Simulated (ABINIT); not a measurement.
# Beyond one shot: AgBr (Fm-3m)

How far does self-consistency move the gap of AgBr (Fm-3m)?

Program: ABINIT 10.8.3. Level of theory: PBE and many-body steps on it, plane waves. Results are calculated unless marked as measured.

Most raw output is cut from this account.

The database entry behind the starting cell differs from later determinations by our own check (about 0.6 % short of the room-temperature cell), so it need not match the best structure at ambient conditions.

## (1) Set-up

It takes space group Fm-3m (No. 225, cubic). Conventional cell: a = 5.740 Å, b = 5.740 Å, c = 5.740 Å, α = 90.00°, β = 90.00°, γ = 90.00°. Nearest to Ag lie 6 Br at 2.87 Å. Nearest to Br lie 6 Ag at 2.87 Å. Farther neighbours and most contacts between anions are not listed.

The cell and positions come from the Crystallography Open Database and are kept as given unless a step says otherwise.

## (2) Empty states on the mesh, 4×4×4 mesh, 97 bands

This step: ABINIT 10.8.3; DFT, PBE, plane waves, norm-conserving pseudopotentials.

The sums over transitions need many empty states on a uniform mesh; this step solves for them.

File run.abi:

```
acell 3*1.0 Angstrom
rprim 
  -0.000000000000 2.870150000000 2.870150000000
  2.870150000000 0.000000000000 2.870150000000
  2.870150000000 2.870150000000 0.000000000000
ntypat 2
znucl 47 35
natom 2
typat 1 2
xred 
  0.000000000000 0.000000000000 0.000000000000
  0.500000000000 0.500000000000 0.500000000000
pp_dirpath "pseudos"
pseudos "Ag.upf, Br.upf"
ecut 37
ngkpt 4 4 4
nshiftk 1
shiftk 0 0 0
kptopt 1
chksymbreak 0
irdden 1
istwfk *1
nband 97
prtvol 0
optdriver 6
gwr_task "HDIAGO"
paral_kgb 0
occopt 1
indata_prefix "in"
outdata_prefix "out"
tmpdata_prefix "tmp"
```

The run is started by

```sh
$ OMP_NUM_THREADS=1 mpirun -n 4 abinit run.abi > log
```

It took 29 s on 4 MPI ranks of AMD EPYC 9R45, shared host; peak memory 2.8 GiB.

This step gave:

```yaml
gap: 0.6721 eV
k_of_the_valence_top: 0.5, 0, 0
k_of_the_conduction_bottom: 0, 0, 0
least_direct_gap: 2.604 eV
k_points_computed: 8
lowest_point_of_the_top_converged_band_above_the_valence_top: 70.3708 eV
```

On this mesh the gap is 0.672 eV.

The density comes from a self-consistent run that is not shown.

## (3) Screening, 4×4×4 mesh, 89 bands, screening to 136.1 eV

The RPA dielectric matrix is built and inverted for each q.

This step: RPA screening on PBE, plane waves, norm-conserving pseudopotentials.

Edit run.abi of step 2 so:

```diff
@@ -20,10 +20,11 @@
 chksymbreak 0
-irdden 1
 istwfk *1
-nband 97
-prtvol 0
-optdriver 6
-gwr_task "HDIAGO"
-paral_kgb 0
 occopt 1
+irdwfk 1
+optdriver 3
+nband 89
+ecuteps 5
+inclvkb 2
+awtr 1
+symchi 1
 indata_prefix "in"
```

Wall time 12 s (4 MPI ranks); peak memory 0.86 GiB; 48 s of CPU time.

This step gave:

- ε∞ with local fields, on this mesh, along the program's q direction: 6.825
- the same without local fields: 7.363
- plasma frequency: 27.53 eV
- plane waves in the screening matrix: 169

Local fields lower ε∞ by 7 %. On a Γ-centred mesh this coarse the value itself is usually too large, while a short band sum pulls it down.

## (4) G0W0

The self-energy is evaluated for the states that the input lists, and the levels follow from it, in one-shot runs by the linearised quasiparticle equation.

This step: G0W0 on PBE, plane waves, norm-conserving pseudopotentials.

Edit run.abi of step 3 so:

```diff
@@ -23,8 +23,17 @@
 irdwfk 1
-optdriver 3
+optdriver 4
 nband 89
+gwcalctyp 0
+ecutsigx 37
+symsigma 1
+nkptgw 2
+kptgw 
+  0.5000000000 0.0000000000 0.0000000000
+  0.0000000000 0.0000000000 0.0000000000
+bdgw 
+  12 15
+  11 17
 ecuteps 5
-inclvkb 2
-awtr 1
-symchi 1
+irdscr 1
+ppmodel 1
 indata_prefix "in"
```

Run time: 5.3 s. Hardware: 4 MPI ranks; peak memory 0.79 GiB; 20 s of CPU time.

This step gave:

```yaml
g0w0_gap_on_the_points_computed: 1.577 eV
starting_gap_on_the_mesh: 0.6721 eV
k_of_the_valence_top: 0.5, 0, 0
k_of_the_conduction_bottom: 0, 0, 0
z_at_the_valence_top: 0.799
z_at_the_conduction_bottom: 0.827
least_direct_g0w0_gap_on_the_computed_points: 3.703 eV
```

The gap on the mesh goes from 0.67 eV to 1.58 eV, a correction of +0.90 eV.

## (5) Self-consistent COHSEX, cycle 1

This step: self-consistent COHSEX on PBE, plane waves, norm-conserving pseudopotentials.

Edit run.abi of step 4 so:

```diff
@@ -25,15 +25,27 @@
 nband 89
-gwcalctyp 0
+gwcalctyp 27
 ecutsigx 37
-symsigma 1
-nkptgw 2
+symsigma 0
+nkptgw 8
 kptgw 
+  0.0000000000 0.0000000000 0.0000000000
+  0.2500000000 0.0000000000 0.0000000000
   0.5000000000 0.0000000000 0.0000000000
-  0.0000000000 0.0000000000 0.0000000000
+  0.2500000000 0.2500000000 0.0000000000
+  0.5000000000 0.2500000000 0.0000000000
+  -0.2500000000 0.2500000000 0.0000000000
+  0.5000000000 0.5000000000 0.0000000000
+  -0.2500000000 0.5000000000 0.2500000000
 bdgw 
-  12 15
-  11 17
+  6 21
+  6 21
+  6 21
+  6 21
+  6 21
+  6 21
+  6 21
+  6 21
 ecuteps 5
 irdscr 1
-ppmodel 1
+rhoqpmix 0.3
 indata_prefix "in"
```

The job ended after 38 s (4 MPI ranks; peak memory 1.5 GiB).

Numbers from this step:

| Item | Value |
| --- | --- |
| quasiparticle gap on the mesh | 2.093 eV |
| gap of the density functional on the mesh | 0.6721 eV |
| k of the valence top | 0.5, 0, 0 |
| k of the conduction bottom | 0, 0, 0 |
| Z at the valence top | 1 |
| Z at the conduction bottom | 1 |
| least direct quasiparticle gap on the computed points | 4.353 eV |

Against G0W0 in ABINIT (4×4×4 mesh, 89 bands, screening to 136.1 eV, Godby-Needs plasmon pole), the gap moves by +0.516 eV.

## (6) Screening, 4×4×4 mesh, 89 bands, screening to 136.1 eV

This step: RPA screening on PBE, plane waves, norm-conserving pseudopotentials.

File run.abi:

```
acell 3*1.0 Angstrom
rprim 
  -0.000000000000 2.870150000000 2.870150000000
  2.870150000000 0.000000000000 2.870150000000
  2.870150000000 2.870150000000 0.000000000000
ntypat 2
znucl 47 35
natom 2
typat 1 2
xred 
  0.000000000000 0.000000000000 0.000000000000
  0.500000000000 0.500000000000 0.500000000000
pp_dirpath "pseudos"
pseudos "Ag.upf, Br.upf"
ecut 37
ngkpt 4 4 4
nshiftk 1
shiftk 0 0 0
kptopt 1
chksymbreak 0
istwfk *1
occopt 1
irdwfk 1
optdriver 3
nband 89
ecuteps 5
inclvkb 2
awtr 1
symchi 1
gwcalctyp 27
nfreqre 1
nfreqim 0
mbpt_sciss 1.723 eV
nqptdm 1
qptdm 
  0 0 0
indata_prefix "in"
outdata_prefix "out"
tmpdata_prefix "tmp"
```

It took 3.7 s on 4 MPI ranks; peak memory 0.72 GiB.

Numbers from this step:

- ε∞ with local fields, on this mesh, along the program's q direction: 5.382
- the same without local fields: 5.789
- plasma frequency: 27.53 eV
- plane waves in the screening matrix: 169

This screening uses the functional's bands under a rigid shift, the mean opening of the cycle before.

## (7) Screening, 4×4×4 mesh, 89 bands, screening to 136.1 eV

This step: RPA screening on PBE from quasiparticle energies and orbitals, plane waves, norm-conserving pseudopotentials.

Edit run.abi of step 6 so:

```diff
@@ -32,6 +32,12 @@
 nfreqim 0
-mbpt_sciss 1.723 eV
-nqptdm 1
+irdqps 1
+nqptdm 7
 qptdm 
-  0 0 0
+  0.2500000000 0.0000000000 0.0000000000
+  0.5000000000 0.0000000000 0.0000000000
+  0.2500000000 0.2500000000 0.0000000000
+  0.5000000000 0.2500000000 0.0000000000
+  -0.2500000000 0.2500000000 0.0000000000
+  0.5000000000 0.5000000000 0.0000000000
+  -0.2500000000 0.5000000000 0.2500000000
 indata_prefix "in"
```

File mrgscr.stdin:

```
2
merged
q0_SCR
out_SCR
1
```

The run is started by

```sh
$ OMP_NUM_THREADS=1 mpirun -n 4 abinit run.abi > log; mrgscr < mrgscr.stdin
```

Run time: 10 s. Hardware: 4 MPI ranks; peak memory 0.83 GiB.

Numbers from this step:

```yaml
plasma_frequency: 27.53 eV
plane_waves_in_the_screening_matrix: 169
```

This screening reads the quasiparticle levels of the cycle before.

## (8) Self-consistent COHSEX, cycle 2

The corrected levels of the last cycle go back in.

This step: self-consistent COHSEX on PBE, plane waves, norm-conserving pseudopotentials.

Edit run.abi of step 7 so:

```diff
@@ -23,14 +23,10 @@
 irdwfk 1
-optdriver 3
+optdriver 4
 nband 89
-ecuteps 5
-inclvkb 2
-awtr 1
-symchi 1
 gwcalctyp 27
-nfreqre 1
-nfreqim 0
-irdqps 1
-nqptdm 7
-qptdm 
+ecutsigx 37
+symsigma 0
+nkptgw 8
+kptgw 
+  0.0000000000 0.0000000000 0.0000000000
   0.2500000000 0.0000000000 0.0000000000
@@ -42,2 +38,15 @@
   -0.2500000000 0.5000000000 0.2500000000
+bdgw 
+  6 21
+  6 21
+  6 21
+  6 21
+  6 21
+  6 21
+  6 21
+  6 21
+ecuteps 5
+irdscr 1
+irdqps 1
+rhoqpmix 0.3
 indata_prefix "in"
```

The run is started by

```sh
$ OMP_NUM_THREADS=1 mpirun -n 4 abinit run.abi > log
```

Wall time 38 s (4 MPI ranks); peak memory 1.5 GiB; 2.5 min of CPU time.

This step gave:

```
quasiparticle gap on the mesh                         : 2.664 eV
gap of the density functional on the mesh             : 0.6721 eV
k of the valence top                                  : 0.5, 0, 0
k of the conduction bottom                            : 0, 0, 0
least direct quasiparticle gap on the computed points : 4.814 eV
```

Against the cycle before, the gap moves by +0.571 eV.

## (9) Screening, 4×4×4 mesh, 89 bands, screening to 136.1 eV

This step: RPA screening on PBE, plane waves, norm-conserving pseudopotentials.

File run.abi:

```
acell 3*1.0 Angstrom
rprim 
  -0.000000000000 2.870150000000 2.870150000000
  2.870150000000 0.000000000000 2.870150000000
  2.870150000000 2.870150000000 0.000000000000
ntypat 2
znucl 47 35
natom 2
typat 1 2
xred 
  0.000000000000 0.000000000000 0.000000000000
  0.500000000000 0.500000000000 0.500000000000
pp_dirpath "pseudos"
pseudos "Ag.upf, Br.upf"
ecut 37
ngkpt 4 4 4
nshiftk 1
shiftk 0 0 0
kptopt 1
chksymbreak 0
istwfk *1
occopt 1
irdwfk 1
optdriver 3
nband 89
ecuteps 5
inclvkb 2
awtr 1
symchi 1
gwcalctyp 27
nfreqre 1
nfreqim 0
mbpt_sciss 2.298 eV
nqptdm 1
qptdm 
  0 0 0
indata_prefix "in"
outdata_prefix "out"
tmpdata_prefix "tmp"
```

Elapsed: 3.6 s, on 4 MPI ranks; peak memory 0.73 GiB.

Numbers from this step:

```
ε∞ with local fields, on this mesh, along the program's q direction : 5.066
the same without local fields                                       : 5.442
plasma frequency                                                    : 27.53 eV
plane waves in the screening matrix                                 : 169
```

This screening uses the functional's bands under a rigid shift, the mean opening of the cycle before.

## (10) Screening, 4×4×4 mesh, 89 bands, screening to 136.1 eV

This step: RPA screening on PBE from quasiparticle energies and orbitals, plane waves, norm-conserving pseudopotentials.

Edit run.abi of step 9 so:

```diff
@@ -32,6 +32,12 @@
 nfreqim 0
-mbpt_sciss 2.298 eV
-nqptdm 1
+irdqps 1
+nqptdm 7
 qptdm 
-  0 0 0
+  0.2500000000 0.0000000000 0.0000000000
+  0.5000000000 0.0000000000 0.0000000000
+  0.2500000000 0.2500000000 0.0000000000
+  0.5000000000 0.2500000000 0.0000000000
+  -0.2500000000 0.2500000000 0.0000000000
+  0.5000000000 0.5000000000 0.0000000000
+  -0.2500000000 0.5000000000 0.2500000000
 indata_prefix "in"
```

mrgscr.stdin is that of step 7.

The run is started by

```sh
$ OMP_NUM_THREADS=1 mpirun -n 4 abinit run.abi > log; mrgscr < mrgscr.stdin
```

Wall time 10 s (4 MPI ranks); peak memory 0.83 GiB; 40 s of CPU time.

Numbers from this step:

```yaml
plasma_frequency: 27.53 eV
plane_waves_in_the_screening_matrix: 169
```

This screening reads the quasiparticle levels of the cycle before.

## (11) Self-consistent COHSEX, cycle 3

This step: self-consistent COHSEX on PBE, plane waves, norm-conserving pseudopotentials.

Edit run.abi of step 10 so:

```diff
@@ -23,14 +23,10 @@
 irdwfk 1
-optdriver 3
+optdriver 4
 nband 89
-ecuteps 5
-inclvkb 2
-awtr 1
-symchi 1
 gwcalctyp 27
-nfreqre 1
-nfreqim 0
-irdqps 1
-nqptdm 7
-qptdm 
+ecutsigx 37
+symsigma 0
+nkptgw 8
+kptgw 
+  0.0000000000 0.0000000000 0.0000000000
   0.2500000000 0.0000000000 0.0000000000
@@ -42,2 +38,15 @@
   -0.2500000000 0.5000000000 0.2500000000
+bdgw 
+  6 21
+  6 21
+  6 21
+  6 21
+  6 21
+  6 21
+  6 21
+  6 21
+ecuteps 5
+irdscr 1
+irdqps 1
+rhoqpmix 0.3
 indata_prefix "in"
```

The run is started by

```sh
$ OMP_NUM_THREADS=1 mpirun -n 4 abinit run.abi > log
```

Elapsed: 38 s, on 4 MPI ranks; peak memory 1.5 GiB.

Numbers from this step:

```
quasiparticle gap on the mesh                         : 2.849 eV
gap of the density functional on the mesh             : 0.6721 eV
k of the valence top                                  : 0.5, 0, 0
k of the conduction bottom                            : 0, 0, 0
least direct quasiparticle gap on the computed points : 4.939 eV
```

Against the cycle before, the gap moves by +0.185 eV.

## (12) Screening, 4×4×4 mesh, 89 bands, screening to 136.1 eV

This step: RPA screening on PBE, plane waves, norm-conserving pseudopotentials.

File run.abi:

```
acell 3*1.0 Angstrom
rprim 
  -0.000000000000 2.870150000000 2.870150000000
  2.870150000000 0.000000000000 2.870150000000
  2.870150000000 2.870150000000 0.000000000000
ntypat 2
znucl 47 35
natom 2
typat 1 2
xred 
  0.000000000000 0.000000000000 0.000000000000
  0.500000000000 0.500000000000 0.500000000000
pp_dirpath "pseudos"
pseudos "Ag.upf, Br.upf"
ecut 37
ngkpt 4 4 4
nshiftk 1
shiftk 0 0 0
kptopt 1
chksymbreak 0
istwfk *1
occopt 1
irdwfk 1
optdriver 3
nband 89
ecuteps 5
inclvkb 2
awtr 1
symchi 1
gwcalctyp 27
nfreqre 1
nfreqim 0
mbpt_sciss 2.482 eV
nqptdm 1
qptdm 
  0 0 0
indata_prefix "in"
outdata_prefix "out"
tmpdata_prefix "tmp"
```

The job ended after 3.6 s (4 MPI ranks; peak memory 0.73 GiB).

Numbers from this step:

```
ε∞ with local fields, on this mesh, along the program's q direction : 4.975
the same without local fields                                       : 5.343
plasma frequency                                                    : 27.53 eV
plane waves in the screening matrix                                 : 169
```

This screening uses the functional's bands under a rigid shift, the mean opening of the cycle before.

## (13) Screening, 4×4×4 mesh, 89 bands, screening to 136.1 eV

This step: RPA screening on PBE from quasiparticle energies and orbitals, plane waves, norm-conserving pseudopotentials.

Edit run.abi of step 12 so:

```diff
@@ -32,6 +32,12 @@
 nfreqim 0
-mbpt_sciss 2.482 eV
-nqptdm 1
+irdqps 1
+nqptdm 7
 qptdm 
-  0 0 0
+  0.2500000000 0.0000000000 0.0000000000
+  0.5000000000 0.0000000000 0.0000000000
+  0.2500000000 0.2500000000 0.0000000000
+  0.5000000000 0.2500000000 0.0000000000
+  -0.2500000000 0.2500000000 0.0000000000
+  0.5000000000 0.5000000000 0.0000000000
+  -0.2500000000 0.5000000000 0.2500000000
 indata_prefix "in"
```

mrgscr.stdin is that of step 10.

The run is started by

```sh
$ OMP_NUM_THREADS=1 mpirun -n 4 abinit run.abi > log; mrgscr < mrgscr.stdin
```

It took 10 s on 4 MPI ranks; peak memory 0.83 GiB; 41 s of CPU time.

This step gave:

* plasma frequency: 27.53 eV
* plane waves in the screening matrix: 169

This screening reads the quasiparticle levels of the cycle before.

## (14) Self-consistent COHSEX, cycle 4

This step: self-consistent COHSEX on PBE, plane waves, norm-conserving pseudopotentials.

Edit run.abi of step 13 so:

```diff
@@ -23,14 +23,10 @@
 irdwfk 1
-optdriver 3
+optdriver 4
 nband 89
-ecuteps 5
-inclvkb 2
-awtr 1
-symchi 1
 gwcalctyp 27
-nfreqre 1
-nfreqim 0
-irdqps 1
-nqptdm 7
-qptdm 
+ecutsigx 37
+symsigma 0
+nkptgw 8
+kptgw 
+  0.0000000000 0.0000000000 0.0000000000
   0.2500000000 0.0000000000 0.0000000000
@@ -42,2 +38,15 @@
   -0.2500000000 0.5000000000 0.2500000000
+bdgw 
+  6 21
+  6 21
+  6 21
+  6 21
+  6 21
+  6 21
+  6 21
+  6 21
+ecuteps 5
+irdscr 1
+irdqps 1
+rhoqpmix 0.3
 indata_prefix "in"
```

The run is started by

```sh
$ OMP_NUM_THREADS=1 mpirun -n 4 abinit run.abi > log
```

It took 38 s on 4 MPI ranks; peak memory 1.5 GiB; 2.5 min of CPU time.

This step gave:

```
quasiparticle gap on the mesh                         : 2.877 eV
gap of the density functional on the mesh             : 0.6721 eV
k of the valence top                                  : 0.5, 0, 0
k of the conduction bottom                            : 0, 0, 0
least direct quasiparticle gap on the computed points : 4.945 eV
```

Against the cycle before, the gap moves by +0.028 eV.

## (15) Screening, 4×4×4 mesh, 89 bands, screening to 136.1 eV

This step: RPA screening on PBE, plane waves, norm-conserving pseudopotentials.

File run.abi:

```
acell 3*1.0 Angstrom
rprim 
  -0.000000000000 2.870150000000 2.870150000000
  2.870150000000 0.000000000000 2.870150000000
  2.870150000000 2.870150000000 0.000000000000
ntypat 2
znucl 47 35
natom 2
typat 1 2
xred 
  0.000000000000 0.000000000000 0.000000000000
  0.500000000000 0.500000000000 0.500000000000
pp_dirpath "pseudos"
pseudos "Ag.upf, Br.upf"
ecut 37
ngkpt 4 4 4
nshiftk 1
shiftk 0 0 0
kptopt 1
chksymbreak 0
istwfk *1
occopt 1
irdwfk 1
optdriver 3
nband 89
ecuteps 5
inclvkb 2
awtr 1
symchi 1
gwcalctyp 27
nfreqre 1
nfreqim 0
mbpt_sciss 2.517 eV
nqptdm 1
qptdm 
  0 0 0
indata_prefix "in"
outdata_prefix "out"
tmpdata_prefix "tmp"
```

Run time: 3.6 s. Hardware: 4 MPI ranks; peak memory 0.73 GiB.

Numbers from this step:

| Quantity | Value |
| --- | --- |
| ε∞ with local fields, on this mesh, along the program's q direction | 4.958 |
| the same without local fields | 5.324 |
| plasma frequency | 27.53 eV |
| plane waves in the screening matrix | 169 |

This screening uses the functional's bands under a rigid shift, the mean opening of the cycle before.

## (16) Screening, 4×4×4 mesh, 89 bands, screening to 136.1 eV

This step: RPA screening on PBE from quasiparticle energies and orbitals, plane waves, norm-conserving pseudopotentials.

Edit run.abi of step 15 so:

```diff
@@ -32,6 +32,12 @@
 nfreqim 0
-mbpt_sciss 2.517 eV
-nqptdm 1
+irdqps 1
+nqptdm 7
 qptdm 
-  0 0 0
+  0.2500000000 0.0000000000 0.0000000000
+  0.5000000000 0.0000000000 0.0000000000
+  0.2500000000 0.2500000000 0.0000000000
+  0.5000000000 0.2500000000 0.0000000000
+  -0.2500000000 0.2500000000 0.0000000000
+  0.5000000000 0.5000000000 0.0000000000
+  -0.2500000000 0.5000000000 0.2500000000
 indata_prefix "in"
```

mrgscr.stdin is that of step 13.

The run is started by

```sh
$ OMP_NUM_THREADS=1 mpirun -n 4 abinit run.abi > log; mrgscr < mrgscr.stdin
```

It took 10 s on 4 MPI ranks; peak memory 0.82 GiB; 41 s of CPU time.

This step gave:

```
plasma frequency                    : 27.53 eV
plane waves in the screening matrix : 169
```

This screening reads the quasiparticle levels of the cycle before.

## (17) Self-consistent COHSEX, cycle 5

This step: self-consistent COHSEX on PBE, plane waves, norm-conserving pseudopotentials.

Edit run.abi of step 16 so:

```diff
@@ -23,14 +23,10 @@
 irdwfk 1
-optdriver 3
+optdriver 4
 nband 89
-ecuteps 5
-inclvkb 2
-awtr 1
-symchi 1
 gwcalctyp 27
-nfreqre 1
-nfreqim 0
-irdqps 1
-nqptdm 7
-qptdm 
+ecutsigx 37
+symsigma 0
+nkptgw 8
+kptgw 
+  0.0000000000 0.0000000000 0.0000000000
   0.2500000000 0.0000000000 0.0000000000
@@ -42,2 +38,15 @@
   -0.2500000000 0.5000000000 0.2500000000
+bdgw 
+  6 21
+  6 21
+  6 21
+  6 21
+  6 21
+  6 21
+  6 21
+  6 21
+ecuteps 5
+irdscr 1
+irdqps 1
+rhoqpmix 0.3
 indata_prefix "in"
```

The run is started by

```sh
$ OMP_NUM_THREADS=1 mpirun -n 4 abinit run.abi > log
```

It took 39 s on 4 MPI ranks; peak memory 1.5 GiB; 2.6 min of CPU time.

This step gave:

| Item | Value |
| --- | --- |
| quasiparticle gap on the mesh | 2.852 eV |
| gap of the density functional on the mesh | 0.6721 eV |
| k of the valence top | 0.5, 0, 0 |
| k of the conduction bottom | 0, 0, 0 |
| least direct quasiparticle gap on the computed points | 4.916 eV |

Against the cycle before, the gap moves by −0.025 eV.

## (18) Screening, 4×4×4 mesh, 89 bands, screening to 136.1 eV

This step: RPA screening on PBE, plane waves, norm-conserving pseudopotentials.

File run.abi:

```
acell 3*1.0 Angstrom
rprim 
  -0.000000000000 2.870150000000 2.870150000000
  2.870150000000 0.000000000000 2.870150000000
  2.870150000000 2.870150000000 0.000000000000
ntypat 2
znucl 47 35
natom 2
typat 1 2
xred 
  0.000000000000 0.000000000000 0.000000000000
  0.500000000000 0.500000000000 0.500000000000
pp_dirpath "pseudos"
pseudos "Ag.upf, Br.upf"
ecut 37
ngkpt 4 4 4
nshiftk 1
shiftk 0 0 0
kptopt 1
chksymbreak 0
istwfk *1
occopt 1
irdwfk 1
optdriver 3
nband 89
ecuteps 5
inclvkb 2
awtr 1
symchi 1
gwcalctyp 27
nfreqre 1
nfreqim 0
mbpt_sciss 2.499 eV
nqptdm 1
qptdm 
  0 0 0
indata_prefix "in"
outdata_prefix "out"
tmpdata_prefix "tmp"
```

Run time: 3.6 s. Hardware: 4 MPI ranks; peak memory 0.73 GiB.

This step gave:

```
ε∞ with local fields, on this mesh, along the program's q direction : 4.967
the same without local fields                                       : 5.334
plasma frequency                                                    : 27.53 eV
plane waves in the screening matrix                                 : 169
```

This screening uses the functional's bands under a rigid shift, the mean opening of the cycle before.

(Part 1 of 2 ends here.)

[Paths, hosts, dates, memory and timing lines, banners, echoed tables and standing remarks are left out of the program output.]

[Logs are printed without paths, hosts, clocks, repeated set-up lines and the standing remarks that a program may print on its own settings, such as how far it seeks lower states.]

[Runs of the session that timed out or met a known fault of the program may be left out.]

[Hosts, paths, dates, database ids (printed as entryN), source tags and the programs' standing remarks are cut or masked in the printed files.]

[G0W0 gaps are taken among the corrected bands and points alone; a level outside them can change the order at an edge.]

[Where the unnamed code stands beside ABINIT at settings called matched, ABINIT's density can come from a denser mesh and the files from another edition; pairs whose starting gaps differed by over 0.03 eV were left out, so agreement reads better than it is.]
